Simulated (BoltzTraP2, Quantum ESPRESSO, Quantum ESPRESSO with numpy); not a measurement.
# Strain and the band edges of AlAs, part 2 of 2

What does a small strain do to the gap and valleys of AlAs?

Quantum ESPRESSO 7.5; DFT PBE, scalar-relativistic, plane waves, PseudoDojo norm-conserving pseudopotentials.

So far. Step 10 (Ground state of the strained cell: along z, -1 %): The run ends at a pressure of 3.38 GPa.

### Step 14. Ground state of the strained cell: shear along [111], -1 %

The cell differs from the one that the last finished run ended in (a 4.043 → 3.963 Å, b 4.043 → 3.963 Å, c 4.043 → 3.963 Å, α 58.7 → 61.3°, β 58.7 → 61.3°, γ 58.7 → 61.3°).

relax.in

```
&CONTROL
  calculation   = 'relax'
  prefix        = 'x'
  outdir        = './tmp'
  pseudo_dir    = './pseudo'
  tprnfor       = .true.
  tstress       = .true.
  forc_conv_thr = 2.0d-05
  etot_conv_thr = 1.0d-07
  nstep         = 40
/
&SYSTEM
  ibrav       = 0
  nat         = 2
  ntyp        = 2
  ecutwfc     = 84.0
  occupations = 'fixed'
  nbnd        = 11
/
&ELECTRONS
  conv_thr         = 1.0d-10
  mixing_beta      = 0.7
  electron_maxstep = 100
/
&IONS
/
ATOMIC_SPECIES
 Al     26.9815  Al.upf
 As     74.9216  As.upf
CELL_PARAMETERS angstrom
    -0.056608000    2.802096000    2.802096000
     2.802096000   -0.056608000    2.802096000
     2.802096000    2.802096000   -0.056608000
ATOMIC_POSITIONS crystal
 Al     0.000000000   0.000000000   0.000000000
 As     0.750000000   0.750000000   0.750000000
K_POINTS automatic
 6 6 6 0 0 0
```

On the command line:

```
> OMP_NUM_THREADS=1 mpirun -n 8 pw.x -nk 8 -in relax.in > relax.out
```

Wall time 40 s (8 MPI ranks of Arm Neoverse N1, shared host); peak memory 0.28 GiB; 4.6 min of CPU time.

The relaxation ends 2.5 meV an atom lower, with a largest force of 3.8e-4 eV/Å.

### Step 15. Strained cell: shear along [111], -1 %

bands.in

```
&CONTROL
  verbosity = 'high'
  calculation   = 'bands'
  prefix        = 'x'
  outdir        = './tmp'
  pseudo_dir    = './pseudo'
/
&SYSTEM
  nbnd = 17
  ibrav       = 0
  nat         = 2
  ntyp        = 2
  ecutwfc     = 84.0
  occupations = 'fixed'
/
&ELECTRONS
  diago_full_acc = .true.
  diago_thr_init = 1.0d-9
  conv_thr         = 1.0d-10
  mixing_beta      = 0.7
  electron_maxstep = 100
/
ATOMIC_SPECIES
 Al     26.9815  Al.upf
 As     74.9216  As.upf
CELL_PARAMETERS angstrom
    -0.056608000    2.802096000    2.802096000
     2.802096000   -0.056608000    2.802096000
     2.802096000    2.802096000   -0.056608000
ATOMIC_POSITIONS crystal
 Al     0.001640080   0.001640080   0.001640080
 As     0.748359920   0.748359920   0.748359920
K_POINTS crystal
 5
   0.000000000  0.500000000  0.500000000 1
   0.500000000  0.000000000  0.500000000 1
   0.500000000  0.500000000  0.000000000 1
   0.000000000  0.000000000  0.000000000 1
   0.000000000  0.000000000  0.000000000 1
```

On the command line:

```
> OMP_NUM_THREADS=1 mpirun -n 8 pw.x -nk 8 -in bands.in > bands.out
```

Elapsed: 4.6 s, on 8 MPI ranks; peak memory 0.28 GiB; 27 s of CPU time.

From the highest filled level of the list; bands 1 to 9 are filled. Levels at the listed points:

| k1 | k2 | k3 | band 7 (eV) | band 8 (eV) | band 9 (eV) | band 10 (eV) | band 11 (eV) | band 12 (eV) |
| --- | --- | --- | --- | --- | --- | --- | --- | --- |
| 0 | 0.5 | 0.5 | -5.594 | -2.459 | -2.218 | 1.24 | 2.158 | 10.05 |
| 0.5 | 0 | 0.5 | -5.594 | -2.459 | -2.218 | 1.24 | 2.158 | 10.05 |
| 0.5 | 0.5 | 0 | -5.594 | -2.459 | -2.218 | 1.24 | 2.158 | 10.05 |
| 0 | 0 | 0 | -0.251 | -0.251 | 0 | 1.84 | 4.016 | 4.016 |
| 0 | 0 | 0 | -0.251 | -0.251 | 0 | 1.84 | 4.016 | 4.016 |

### Step 16. Deformation potentials

Levels of different cells share no zero. Differences between bands need none; single edges are taken against the potential at the nuclei and a deep semicore band.

This step: DFT PBE, scalar-relativistic, plane waves, PseudoDojo norm-conserving pseudopotentials (Quantum ESPRESSO with numpy post-processing).

Numbers from this step:

```yaml
bulk_modulus: 78.4 GPa
conduction_volume_potential: 1.561 eV, from the deepest semicore band
valence_volume_potential: -0.176 eV, from the deepest semicore band
c11: 114.6 GPa
c12: 60 GPa
c44: 53.5 GPa
shear_deformation_potential_b: -1.642 eV (Bir-Pikus, valence band at Γ)
shear_deformation_potential_d: -4.986 eV (Bir-Pikus, valence band at Γ)
u_of_the_x_valleys: 4.89 eV, Herring-Vogt Xi_u of that conduction valley
effective_acoustic_potentials: 3.82, 6.91 eV, electrons and holes, as the scattering model takes them: the volume part, with a shear part where a uniaxial potential or b and d were obtained; below cubic symmetry the r.m.s. over the strain directions that were run, each counted once
volume_deformation_potential_of_the_gap: 1.737 eV, dE_gap/dlnV
pressure_coefficient_of_the_gap: -22.1 meV/GPa
```

Central differences at +-0.01; hydro per unit volume strain; trig: xy = yz = xz; mean over a degenerate set; potential at the nuclei: smooth potential under a Gaussian of 0.2 Å, mean over atoms; neither reference gives absolute potentials. Deformation, by row:

| strain | band | point | kx (Å⁻¹) | ky (Å⁻¹) | kz (Å⁻¹) | dE/d(strain), from the electrostatic potential at the nuclei (eV) | the same from the deepest semicore band (eV) | lowest branch less the mean (eV) | highest branch less the mean (eV) |
| --- | --- | --- | --- | --- | --- | --- | --- | --- | --- |
| hydro | conduction | X | -1.11 | 0 | 0 | 2.431 | 1.561 | - | - |
| hydro | conduction | Γ | 0 | 0 | 0 | -7.185 | -8.055 | - | - |
| hydro | valence | Γ | 0 | 0 | 0 | 0.694 | -0.176 | 0 | 0 |
| zz | conduction | X | -1.11 | 0 | 0 | 0.801 | -0.084 | - | - |
| zz | conduction | X | 0 | 0 | -1.11 | 5.691 | 4.806 | - | - |
| zz | conduction | Γ | 0 | 0 | 0 | -7.185 | -8.069 | - | - |
| zz | valence | Γ | 0 | 0 | 0 | 0.695 | -0.189 | -3.283 | 1.642 |
| trig | conduction | X | -1.11 | 0 | 0 | 0.068 | 0.111 | - | - |
| trig | conduction | Γ | 0 | 0 | 0 | -0.393 | -0.35 | - | - |
| trig | valence | Γ | 0 | 0 | 0 | 0.012 | 0.055 | -17.27 | 8.636 |

One per cent more volume, by uniform scaling, moves the gap of 1.44 eV by +17 meV.

### Step 17. Results

| Item | Value |
| --- | --- |
| bulk modulus | 78.4 GPa |
| conduction volume potential | 1.561 eV, from the deepest semicore band |
| valence volume potential | -0.176 eV, from the deepest semicore band |
| C11 | 114.6 GPa |
| C12 | 60 GPa |
| C44 | 53.5 GPa |
| shear deformation potential b | -1.642 eV (Bir-Pikus, valence band at Γ) |
| shear deformation potential d | -4.986 eV (Bir-Pikus, valence band at Γ) |
| Ξu of the X valleys | 4.89 eV, Herring-Vogt Xi_u of that conduction valley |
| effective acoustic potentials | 3.82, 6.91 eV, electrons and holes, as the scattering model takes them: the volume part, with a shear part where a uniaxial potential or b and d were obtained; below cubic symmetry the r.m.s. over the strain directions that were run, each counted once |
| volume deformation potential of the gap | 1.737 eV, dE_gap/dlnV |
| pressure coefficient of the gap | -22.1 meV/GPa |

The gap changes by 1.74 eV per unit of uniform volume strain, and by -22 meV per GPa of hydrostatic pressure. Uniform shrinking of the cell narrows the gap. A stretch along a cube axis splits the equivalent conduction valleys, which repopulates them and changes the conductivity mass. Differences between bands need no reference. Shifts of a single edge depend on the reference, and neither one used here is absolute. Spin–orbit coupling is left out, which can shift and split bands of the heavier elements.

[Launcher and loader lines and one remark on files are left out of these logs.]

[Logs are printed without paths, hosts, clocks, repeated set-up lines and the standing remarks that a program may print on its own settings, such as how far it seeks lower states.]

[Hosts, paths, dates, database ids (printed as entryN), source tags and the programs' standing remarks are cut or masked in the printed files.]
